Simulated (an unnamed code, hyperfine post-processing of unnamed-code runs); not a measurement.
# Fermi-contact shifts in MnCl2 (Scacchite)

Aim: the shifts that the unpaired electrons of Mn give to the NMR lines of 35Cl in MnCl2 (Scacchite) at 298 K.

Program: the unnamed code. Level of theory: DFT, PBEsol+U, plane-wave PAW, default files (PAW set soft_2), collinear spin, scalar-relativistic. Results are calculated unless marked as measured.

**1. The structure**

It takes space group R-3m (No. 166, trigonal). The conventional cell has a = 3.686 Å, b = 3.686 Å, c = 17.470 Å, α = 90.00°, β = 90.00°, γ = 120.00°. Mn has 6 Cl at 2.54 Å nearest. Nearest to Cl lie 3 Mn at 2.54 Å. Farther neighbours and most contacts between anions are not listed.

As a file:

```cif
data_structure
_symmetry_space_group_name_H-M 'P 1'
_symmetry_Int_Tables_number 1
_cell_length_a 3.6860
_cell_length_b 7.3720
_cell_length_c 6.2000
_cell_angle_alpha 72.707
_cell_angle_beta 72.707
_cell_angle_gamma 60.000
_cell_volume 137.04
loop_
_atom_site_label
_atom_site_type_symbol
_atom_site_fract_x
_atom_site_fract_y
_atom_site_fract_z
_atom_site_occupancy
Mn1 Mn 0.00000 0.00000 0.00000 1
Mn2 Mn 0.00000 0.50000 0.00000 1
Cl3 Cl 0.25435 0.12718 0.23694 1
Cl4 Cl 0.25435 0.62718 0.23694 1
Cl5 Cl 0.74565 0.37282 0.76306 1
Cl6 Cl 0.74565 0.87282 0.76306 1
```

The cell is an entry of the Crystallography Open Database; it need not be the form that is stable at ambient conditions. The run's cell holds 6 atoms, a multiple of the primitive cell, so that one ion can be reversed against another. The atoms were relaxed beforehand at this level of theory at fixed cell, with all moments parallel.

**2. The ferromagnetic state**

With all Mn moments parallel, the spin density at each nucleus is that of the fully magnetised paramagnet. A Hubbard U holds the open shell closer to the ion than the plain functional does, which changes how much spin reaches the ligands.

input.yaml reads:

```yaml
crystal:
  lattice:
    - [-1.843, 3.19216964, 0.0]
    - [-7.372, 0.0, 0.0]
    - [-1.843, 1.06405655, 5.82333333]
  atoms:
    - { symbol: Mn, position: [0.0, 0.0, 0.0], spin: 5.0 }
    - { symbol: Mn, position: [0.0, 0.5, 0.0], spin: 5.0 }
    - { symbol: Cl, position: [0.2543525098, 0.1271787333, 0.2369375137] }
    - { symbol: Cl, position: [0.2543525098, 0.6271787333, 0.2369375137] }
    - { symbol: Cl, position: [0.7456474902, 0.3728212667, 0.7630624863] }
    - { symbol: Cl, position: [0.7456474902, 0.8728212667, 0.7630624863] }
magnetization:
  spin_polarized: true
kpoints:
  mp_grid: { grid: [7, 7, 7] }
scf:
  lower_state_search: "off"
  occupations: { method: fermi_dirac, width: 0.02 }
hamiltonian:
  xc: pbesol
  hubbard: [{ species: Mn, l: d, u_eff: 3.9 }]
output:
  efg:
    contact_densities: true
    quadrupole_moments_barn: { Mn: 0.33, Cl: -0.08112 }
  forces: false
  write_density: true
  write_potential: true
  elf: true
  volumetric_format: npy
```

Command:

```console
$ dft run input.yaml --threads 4 --pin off --max-ram 8192MiB --backend cpu --events-out ev --progress --plain --runs-dir out
```

Numbers of over 12 decimals in the logs are rounded to 6 here.

The log of the run:

```text
[a pick of lines, long numbers rounded; other set-up, energy and force rows are left out]
Functional definition: PBEsol
Crystal: 6 atoms, lattice volume = 137.039 Å³
Basis set: ecut = 420 eV, 2687 PW (Γ)
Symmetry: 8 space group operations
Magnetic group: BNS 166.97 (UNI 1327), of the structure as read, at distance tolerance 5.2e-5 Å
k-points: 100 of 343
Functional: x = pbesol(κ = 0.804, μ = 0.123457), c = pbesol(β = 0.046)
SCF iter   1: F=—  HF=-11996.473958 eV  |F-HF|=—  |Δ(HF+E_count)|=         —  Δρ=2.48e-1 (↑7.82e-2 ↓2.48e-1)  dr2=1.90e2  dr2_m=1.09e1  M=4.784 μB ∫|m|=4.993 μB  β_m=0.30  ethr=3.10e-3  ⟨swp⟩=7.7  Hψ=34377  notcnv=0  defer=3
preconditioner: auto → Kerker (q_TF=auto, 2.364 Å⁻¹)  [metal: Δε(μ)=0.001 eV  Ē_g=10.385 eV  σ=0.020 eV  W_gap=0.01  n_scr=32 (ndim 8)  ℏωp=20.6 eV  f_vac=0.059  D(μ)=14.76/eV (n_scr^D=204)]
SCF iter   2: F=—  HF=-11986.537183 eV  |F-HF|=—  |Δ(HF+E_count)|=    9.94e0  Δρ=3.54e-2 (↑3.54e-2 ↓2.50e-2)  dr2=3.51e0  dr2_m=7.12e-2  M=10.000 μB ∫|m|=10.000 μB  β_m=0.30  ethr=3.10e-3  ⟨swp⟩=4.0  Hψ=22276  notcnv=0  defer=722
preconditioner: auto → Resta (q_TF=auto, 2.364 Å⁻¹)  ε∞=4.3  [insulator: Δε(μ)=3.151 eV  Ē_g=11.344 eV  σ=0.020 eV  W_gap=1.00  n_scr=32 (ndim 8)  ℏωp=20.6 eV  f_vac=0.039  D(μ)=0.00/eV (n_scr^D=0)  ε∞_Penn≈4.3]
SCF iter   3: F=—  HF=-11985.613021 eV  |F-HF|=—  |Δ(HF+E_count)|=   9.24e-1  Δρ=1.66e-2 (↑1.66e-2 ↓1.59e-2)  dr2=1.33e0  dr2_m=1.95e-2  M=10.000 μB ∫|m|=10.000 μB  β_m=0.30  ethr=3.10e-3  ⟨swp⟩=2.1  Hψ=15991  notcnv=0  defer=809
SCF iter   4: F=—  HF=-11985.442909 eV  |F-HF|=—  |Δ(HF+E_count)|=   1.70e-1  Δρ=1.02e-2 (↑8.70e-3 ↓1.02e-2)  dr2=6.10e-1  dr2_m=1.64e-2  M=10.000 μB ∫|m|=10.000 μB  β_m=0.50  ethr=2.30e-3  ⟨swp⟩=2.0  Hψ=12556  notcnv=0  defer=817
SCF iter   5: F=—  HF=-11985.464243 eV  |F-HF|=—  |Δ(HF+E_count)|=   2.13e-2  Δρ=3.70e-3 (↑2.70e-3 ↓3.70e-3)  dr2=6.41e-2  dr2_m=1.96e-3  M=10.000 μB ∫|m|=10.000 μB  β_m=0.62  ethr=1.05e-3  ⟨swp⟩=2.8  Hψ=13099  notcnv=0  defer=817
SCF iter   6: F=—  HF=-11985.486736 eV  |F-HF|=—  |Δ(HF+E_count)|=   2.25e-2  Δρ=9.09e-4 (↑8.71e-4 ↓9.09e-4)  dr2=4.86e-3  dr2_m=8.01e-5  M=10.000 μB ∫|m|=10.000 μB  β_m=0.77  ethr=1.11e-4  ⟨swp⟩=2.6  Hψ=13982  notcnv=0  defer=818
SCF iter   7: F=—  HF=-11985.489934 eV  |F-HF|=—  |Δ(HF+E_count)|=   3.20e-3  Δρ=2.95e-4 (↑2.95e-4 ↓2.53e-4)  dr2=5.85e-4  dr2_m=6.95e-6  M=10.000 μB ∫|m|=10.000 μB  β_m=0.89  ethr=8.38e-6  ⟨swp⟩=2.3  Hψ=12119  notcnv=0  defer=818
SCF iter   8: F=—  HF=-11985.490986 eV  |F-HF|=—  |Δ(HF+E_count)|=   1.05e-3  Δρ=1.05e-4 (↑1.05e-4 ↓1.02e-4)  dr2=1.07e-4  dr2_m=1.55e-7  M=10.000 μB ∫|m|=10.000 μB  β_m=0.94  ethr=1.01e-6  ⟨swp⟩=2.0  Hψ=12616  notcnv=0  defer=818
SCF iter   9: F=—  HF=-11985.491174 eV  |F-HF|=—  |Δ(HF+E_count)|=   1.88e-4  Δρ=4.21e-5 (↑4.21e-5 ↓1.85e-5)  dr2=3.77e-6  dr2_m=3.30e-7  M=10.000 μB ∫|m|=10.000 μB  β_m=0.97  ethr=1.84e-7  ⟨swp⟩=2.0  Hψ=12050  notcnv=0  defer=818
SCF iter  10: F=—  HF=-11985.491184 eV  |F-HF|=—  |Δ(HF+E_count)|=   9.61e-6  Δρ=1.04e-5 (↑1.04e-5 ↓6.54e-6)  dr2=3.92e-7  dr2_m=1.05e-8  M=10.000 μB ∫|m|=10.000 μB  β_m=0.99  ethr=6.50e-9  ⟨swp⟩=2.0  Hψ=11967  notcnv=0  defer=818
iter 11 met the thresholds in force, and the SCF goes on: an eigenvalue changes by 0.54 meV, over its tolerance of 0.50 meV (output.eigenvalues, Limitations)
SCF iter  11: F=-11985.491185 eV  HF=-11985.491185 eV  |F-HF|=3.51e-8  |Δ(HF+E_count)|=   1.25e-6  Δρ=4.23e-6 (↑4.23e-6 ↓1.53e-6)  dr2=2.77e-8  dr2_m=3.52e-9  M=10.000 μB ∫|m|=10.000 μB  β_m=0.99  ethr=1.72e-10  ⟨swp⟩=10.5  Hψ=34596  notcnv=0
iter 12 met the thresholds in force, and the SCF goes on: an eigenvalue changes by 0.08 meV, over its tolerance of 0.06 meV (output.eigenvalues, Limitations)
SCF iter  12: F=-11985.491185 eV  HF=-11985.491185 eV  |F-HF|=4.80e-9  |Δ(HF+E_count)|=   4.72e-8  Δρ=7.17e-7 (↑7.17e-7 ↓5.44e-7)  dr2=2.83e-9  dr2_m=3.52e-11  M=10.000 μB ∫|m|=10.000 μB  β_m=1.00  ethr=4.78e-11  ⟨swp⟩=1.7  Hψ=23508  notcnv=0
SCF iter  13: F=-11985.491185 eV  HF=-11985.491185 eV  |F-HF|=7.39e-9  |Δ(HF+E_count)|=   8.88e-9  Δρ=1.35e-6 (↑1.35e-6 ↓7.01e-7)  dr2=7.44e-9  dr2_m=1.94e-10  M=10.000 μB ∫|m|=10.000 μB  ethr=4.88e-12  ⟨swp⟩=1.5  Hψ=23776  notcnv=0
SCF 1 converged in 13 iterations: F = -11985.491185 eV  dr2 = 7.44e-9
SCF converged after 13 iterations
an eigenvalue changed by more than its tolerance at an iteration that met the thresholds in force, so the SCF went on 2 times, its first undamped step at iteration 12: the last check found none over its tolerance
Magnetization: 10.0000 μB (34.0000 up, 24.0000 down)
Absolute magnetization: 10.0000 μB (∫|ρ↑−ρ↓|, with the PAW one-centre terms)
Per-site moments (μB) at R_I (Å): [(4.471989, 1.046204), (4.471989, 1.046204), (0.066606, 1.046204), (0.066606, 1.046204), (0.066606, 1.046204), (0.066606, 1.046204)]
Free energy (F): -11985.491185 eV
Fermi energy:    5.954496 eV
--- PAW observables at the nuclei: V_zz in 10²¹ V/m², potentials from the cell's mean, atoms counted from 1 ---
  atom   1  Mn V_zz =    +0.934171   η = 0.0002   by run symmetry: allowed   C_q = +7.4541 MHz
            electrostatic potential = -3023.857282 V   contact ρ = 87576.020369 e/Å³   contact ρ_s (e/Å³): all electrons -3.592404, valence +6.246751
  atom   2  Mn V_zz =    +0.934171   η = 0.0002   by run symmetry: allowed   C_q = +7.4541 MHz
            electrostatic potential = -3023.857282 V   contact ρ = 87576.020369 e/Å³   contact ρ_s (e/Å³): all electrons -3.592404, valence +6.246751
  atom   3  Cl V_zz =    -2.612390   η = 0.0004   by run symmetry: allowed   C_q = +5.1241 MHz
            electrostatic potential = -1774.222769 V   contact ρ = 24018.098317 e/Å³   contact ρ_s (e/Å³): all electrons +1.047086, valence +1.069676
  atom   4  Cl V_zz =    -2.612390   η = 0.0004   by run symmetry: allowed   C_q = +5.1241 MHz
            electrostatic potential = -1774.222769 V   contact ρ = 24018.098317 e/Å³   contact ρ_s (e/Å³): all electrons +1.047086, valence +1.069676
  atom   5  Cl V_zz =    -2.612390   η = 0.0004   by run symmetry: allowed   C_q = +5.1241 MHz
            electrostatic potential = -1774.222769 V   contact ρ = 24018.098317 e/Å³   contact ρ_s (e/Å³): all electrons +1.047086, valence +1.069676
  atom   6  Cl V_zz =    -2.612390   η = 0.0004   by run symmetry: allowed   C_q = +5.1241 MHz
            electrostatic potential = -1774.222769 V   contact ρ = 24018.098317 e/Å³   contact ρ_s (e/Å³): all electrons +1.047086, valence +1.069676
--- Band table (eV; the first three rows and the last of 200) ---
  k-point 0 ↑: bands = ["-76.2870", "-76.2868", "-45.1657", "-45.1649", "-45.1564", "-45.1517", "-45.1501", "-45.1501", "-10.6711", "-9.9408", "-9.8701", "-9.7956", "-1.0773", "-1.0591", "-0.6978", "-0.6978", "-0.5105", "-0.2842", "0.4017", "0.4017", "0.4175", "0.6152", "0.6635", "1.2960", "1.4596", "1.7346", "1.8265", "2.8172", "2.8173", "3.1653", "3.4938", "3.8208", "3.9896", "3.9896", "8.0495", "9.7100", "9.8404", "10.9891", "12.8757", "12.8758", "13.0324"]
  k-point 1 ↑: bands = ["-76.2870", "-76.2867", "-45.1657", "-45.1649", "-45.1564", "-45.1517", "-45.1501", "-45.1501", "-10.6486", "-9.9379", "-9.8721", "-9.8266", "-1.0913", "-1.0065", "-0.6954", "-0.6953", "-0.5044", "-0.2598", "0.3842", "0.4020", "0.4020", "0.6122", "0.6635", "1.2547", "1.4755", "1.7963", "1.8054", "2.7977", "2.7978", "2.9794", "3.5899", "3.8584", "4.0057", "4.0058", "8.2606", "9.6760", "9.7470", "10.8884", "12.9241", "12.9241", "12.9960"]
  k-point 2 ↑: bands = ["-76.2870", "-76.2867", "-45.1657", "-45.1649", "-45.1564", "-45.1517", "-45.1501", "-45.1501", "-10.5910", "-9.9304", "-9.9031", "-9.8775", "-1.1599", "-0.8352", "-0.6898", "-0.6898", "-0.4904", "-0.1868", "0.2900", "0.4025", "0.4025", "0.5908", "0.6637", "1.1997", "1.5401", "1.7312", "1.9513", "2.5451", "2.7556", "2.7556", "3.8026", "3.9402", "4.0403", "4.0403", "8.7487", "9.3643", "9.8215", "10.5580", "12.5693", "13.0412", "13.0412"]
  k-point 99 ↓: bands = ["-71.3307", "-71.3306", "-40.2872", "-40.2869", "-40.2847", "-40.2842", "-40.2824", "-40.2804", "-9.8809", "-9.7499", "-9.6758", "-9.6160", "0.3003", "0.4022", "0.6086", "0.8406", "0.9198", "1.5631", "1.5801", "1.9708", "2.0092", "2.2237", "2.4572", "2.5793", "8.4146", "8.4312", "8.6016", "8.6858", "8.7476", "8.8491", "9.0472", "9.1146", "9.1208", "9.2624", "11.3504", "11.6688", "12.1355", "12.4933", "12.8342", "13.5533", "13.7842"]
Occupation matrices written to <dir>
```

Wall time 33 s (4 threads of Arm Neoverse V1, shared host); peak memory 1 GiB; 2.1 min of CPU time.

The cell holds 10.00 μB on 2 Mn, so S = 2.50. The contact field is B = (2μ₀/3) μB ρ_s, 7.769 T for 1 e/Å³, and A_iso = γB/(2πS) sums over all ions. The valence part leaves out the polarisation of the shells that the files keep in the core (H has none; for Li and Na most or all inner electrons count as valence):

```csv
site,atom,atoms in cell,links to Mn,field (T),valence part (T),A_iso (MHz)
Cl,3,4,bonded to 3 Mn at 2.54 Å,8.14,8.31,13.6
```

Spin density in the bc plane at fractional x = 0.000, with atoms of Mn within 0.2 Å of it.

Values in e/Å³, 9 rows by 16 columns, each cell a mean:
```
3.4 1.2 0.2 0.0 0.0 0.0 0.2 1.6 3.4 1.2 0.2 0.0 0.0 0.0 0.2 1.6
0.2 0.1 0.0 0.0 0.0 0.0 0.0 0.1 0.2 0.1 0.0 0.0 0.0 0.0 0.0 0.1
0.0 0.0 0.0 0.0 0.0 0.0 0.0 0.0 0.0 0.0 0.0 0.0 0.0 0.0 0.0 0.0
0.0 0.0 0.0 0.0 0.0 0.0 0.0 0.0 0.0 0.0 0.0 0.0 0.0 0.0 0.0 0.0
0.0 0.0 0.0 0.0 0.0 0.0 0.0 0.0 0.0 0.0 0.0 0.0 0.0 0.0 0.0 0.0
0.0 0.0 0.0 0.0 0.0 0.0 0.0 0.0 0.0 0.0 0.0 0.0 0.0 0.0 0.0 0.0
0.0 0.0 0.0 0.0 0.0 0.0 0.0 0.0 0.0 0.0 0.0 0.0 0.0 0.0 0.0 0.0
0.3 0.1 0.0 0.0 0.0 0.0 0.2 0.4 0.3 0.1 0.0 0.0 0.0 0.0 0.2 0.4
4.8 1.0 0.1 0.0 0.0 0.1 0.6 3.8 4.8 1.0 0.1 0.0 0.0 0.1 0.6 3.8
```
Columns run along b (7.4 Å), rows up along c (6.2 Å). Atoms in or near the plane, at fractional coordinates: Mn at (0.00, 0.00), Mn at (0.50, 0.00).

**3. Reversing single moments**

Above the ordering point the moments are not free: their couplings set the Weiss constant, which scales every shift. Reversing one ion measures these couplings, and shows at once how much of each shift that ion sends.

input.yaml, the sections that differ from step 2:

```yaml
crystal:
  lattice:
    - [-1.843, 3.19216964, 0.0]
    - [-7.372, 0.0, 0.0]
    - [-1.843, 1.06405655, 5.82333333]
  atoms:
    - { symbol: Mn, position: [0.0, 0.0, 0.0], spin: -4.5 }
    - { symbol: Mn, position: [0.0, 0.5, 0.0], spin: 4.5 }
    - { symbol: Cl, position: [0.2543525098, 0.1271787333, 0.2369375137] }
    - { symbol: Cl, position: [0.2543525098, 0.6271787333, 0.2369375137] }
    - { symbol: Cl, position: [0.7456474902, 0.3728212667, 0.7630624863] }
    - { symbol: Cl, position: [0.7456474902, 0.8728212667, 0.7630624863] }
output:
  efg:
    contact_densities: true
    quadrupole_moments_barn: { Mn: 0.33, Cl: -0.08112 }
  forces: false
# magnetization, kpoints, scf, hamiltonian: as in step 2
```

The log of the run:

```text
[a pick of lines, long numbers rounded; other set-up, energy and force rows are left out]
[...]
atom   1  Mn V_zz =    +0.941159   η = 0.0039   by run symmetry: allowed   C_q = +7.5098 MHz
[...]
atom   2  Mn V_zz =    +0.941159   η = 0.0039   by run symmetry: allowed   C_q = +7.5098 MHz
[...]
atom   3  Cl V_zz =    -2.578366   η = 0.0399   by run symmetry: allowed   C_q = +5.0574 MHz
[...]
atom   4  Cl V_zz =    -2.578366   η = 0.0399   by run symmetry: allowed   C_q = +5.0574 MHz
[...]
atom   5  Cl V_zz =    -2.578366   η = 0.0399   by run symmetry: allowed   C_q = +5.0574 MHz
[...]
atom   6  Cl V_zz =    -2.578366   η = 0.0399   by run symmetry: allowed   C_q = +5.0574 MHz
[...]
Occupation matrices written to <dir>
```

It took 14 s on 4 threads; peak memory 1.1 GiB; 53 s of CPU time.

The parallel state has -11985.4912 eV at zero smearing. Each flip reverses one ion with all its periodic images. It gives an energy and, by half the change of the contact field, the share of that set of ions in each shift at 298 K (ppm; atoms of one site can get unlike shares):

```csv
atom reversed,energy (eV),change (meV),Cl
Mn1,-11985.4920,-0.8,14800 / 28000
```

In mean-field theory Θ = ΔE (S + 1) / (6 S k_B): Θ = -2 K. Couplings between an ion and its own images are missing, and in this cell images lie no farther than 1.2 times the shortest distance between magnetic ions, so couplings that may matter are lost and this Θ is not relied on. Θ = 0 is used for the shifts.

**4. The ladder of functionals**

Spin transfer to the ligands hangs on how far the functional delocalises the open shell, so other levels show how much the fields depend on it.

Contact fields (T) with all moments parallel; times on 4 threads of Arm Neoverse V1, shared host. PBE0 ran on a 5×5×5 mesh, against 7×7×7 for the first row. Each level takes the cutoff that its files ask for.

```csv
level,moment (μB),time,Cl
PBEsol +U Mn 3.9 eV,10.00,33 s,8.14
r2SCAN +U Mn 2.5 eV,10.00,58 s,10.00
PBEsol +U Mn 3 eV,10.00,32 s,8.50
PBE0,10.00,2.8 min,9.07
```

**5. Scaling to the paramagnet**

The shift is δ = B · g μB (S + 1) / (3 k_B (T − Θ)) with g = 2; at 298 K and Θ = 0 K one tesla gives 5260 ppm. The anisotropy is a sum over point dipoles on the Mn ions, scaled alike; on atoms bound to Mn, spin in their own p shell adds an anisotropy that this leaves out.

```csv
site,nucleus,δ_iso (ppm),reduced anisotropy (ppm),asymmetry
Cl,35Cl,42800,-508,0.00
```

The reduced anisotropy is δ_zz − δ_iso, with zz the principal value farthest from δ_iso. The Weiss constant adds its own doubt: exchange couplings from semilocal functionals with a U can miss even their sign, and a Θ lower by 100 K would lower every shift by 25 %.

**6. Summary of results**

```yaml
spin_of_mn: 2.50
weiss_constant_mean_field_rough_not_used: -2 K
35cl_contact_shift_at_298_k_theta_0_k: 42800 ppm
```

At 298 K the Mn moments shift 35Cl on Cl by 42800 ppm, scaled with a pure Curie law. No measured Weiss constant is at hand, and the one from single flips is too rough to scale with, so the shifts are given for a pure Curie law; each 30 K of Θ would move them by about 10 %. Over the levels shown that keep the moment, the field at Cl runs from 8.14 T (PBEsol +U Mn 3.9 eV) to 10.00 T (r2SCAN +U Mn 2.5 eV). 2 further runs of this session (trial settings, or flips that did not finish) are not shown. All this holds only well above the ordering temperature and the strongest exchange, neither of which is computed. The orbital (chemical) shift and the pseudocontact shift from g anisotropy are not included. For anions bound to the magnetic ion the point-dipole anisotropy lacks the spin in their own p orbitals, and their lines are broad and relax fast. The dipole sum is for a spherical crystallite; bulk susceptibility, which broadens real lines, and quadrupolar couplings are left out.

[Logs are printed without paths, hosts, clocks, repeated set-up lines and the standing remarks that a program may print on its own settings, such as how far it seeks lower states.]

[Hosts, paths, dates, database ids (printed as entryN), source tags and the programs' standing remarks are cut or masked in the printed files.]
